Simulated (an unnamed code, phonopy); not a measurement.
## K: free energy at 300 K against volume, fitted and tested on a withheld row

The database entry behind the starting cell lists a temperature near 5 K, so it need not match the best structure at ambient conditions.

System: K, 1 K in the cell, space group Im-3m. From the study “How K (Im-3m) expands on warming”.

Method: DFT r2SCAN, scalar-relativistic, plane waves, PAW (unnamed code). C_P at room temperature is 109 % of the classical 3R an atom; C_V is 102 %, and the rest is expansion work. In this metal the study includes the electrons' free energy, which adds a term that grows with temperature, so the heat capacities need not level off at 3R.

Computed values, one withheld:

```csv
volume (Å³/atom),free energy at 300 K (meV/atom)
76.481,3.12
77.633,?
79.366,1.09
80.85,0.82
82.361,1.02
```

Q: What free energy at 300 K should the row at volume = 77.633 Å³/atom hold? Fit a suitable law to the other rows.

**Law.** Energy against volume follows the Birch–Murnaghan form, which is a polynomial in the Eulerian strain: second order (which fixes B′ at 4), a parabola in t = (V/79.366)^(−2/3) − 1. In symbols, E = c0 + c1 t + c2 t², with free energy at 300 K in meV/atom.

**Fit.** Least squares on 4 rows gives c0 = 1.0905, c1 = 41.5644 and c2 = 1585.92.

```csv
volume (Å³/atom),t,computed,fit,computed − fit
76.481,0.024992,3.12,3.120,0.000
79.366,0,1.09,1.091,0.000
80.85,-0.012274,0.82,0.819,0.001
82.361,-0.024392,1.02,1.020,0.000
```

The slope vanishes at t = -0.0131, so the minimum lies at V = 79.366 × (1 + t)^(−3/2) = 80.95 Å³/atom. There B = V d²E/dV² = (4/9)(1 + t)² (d²E/dt²) / V = 2.72 GPa.

**Prediction.** At volume = 77.633 Å³/atom, t = 0.014827, so the law predicts 2.055 meV/atom. The computed value is 2.06 meV/atom, within one unit of its last digit of the prediction. The row lies between fitted rows, so this is an interpolation.

Wall times in the study that this comes from, which may hold more runs than are used here (unnamed code, r2SCAN, K, 1 atom), all on 4 threads of Arm Neoverse V2, shared host:

| run | k-mesh | cutoff | q-mesh | runs | wall time |
| --- | --- | --- | --- | --- | --- |
| SCF | 6×6×6 | 500 eV | – | 1 | 1.3 s |
| cell relaxation | 12×12×12 | 500 eV | – | 2 | 6.9 to 7.6 s each |
| DFPT phonons and thermal expansion | 12×12×12 | 580 eV | 4×4×4 | 1 | 1.7 h |

[Logs are printed without paths, hosts, clocks, repeated set-up lines and the standing remarks that a program may print on its own settings, such as how far it seeks lower states.]

[Hosts, paths, dates, database ids (printed as entryN), source tags and the programs' standing remarks are cut or masked in the printed files.]

[A step with changed settings may run another functional than the one named; its input shows which.]
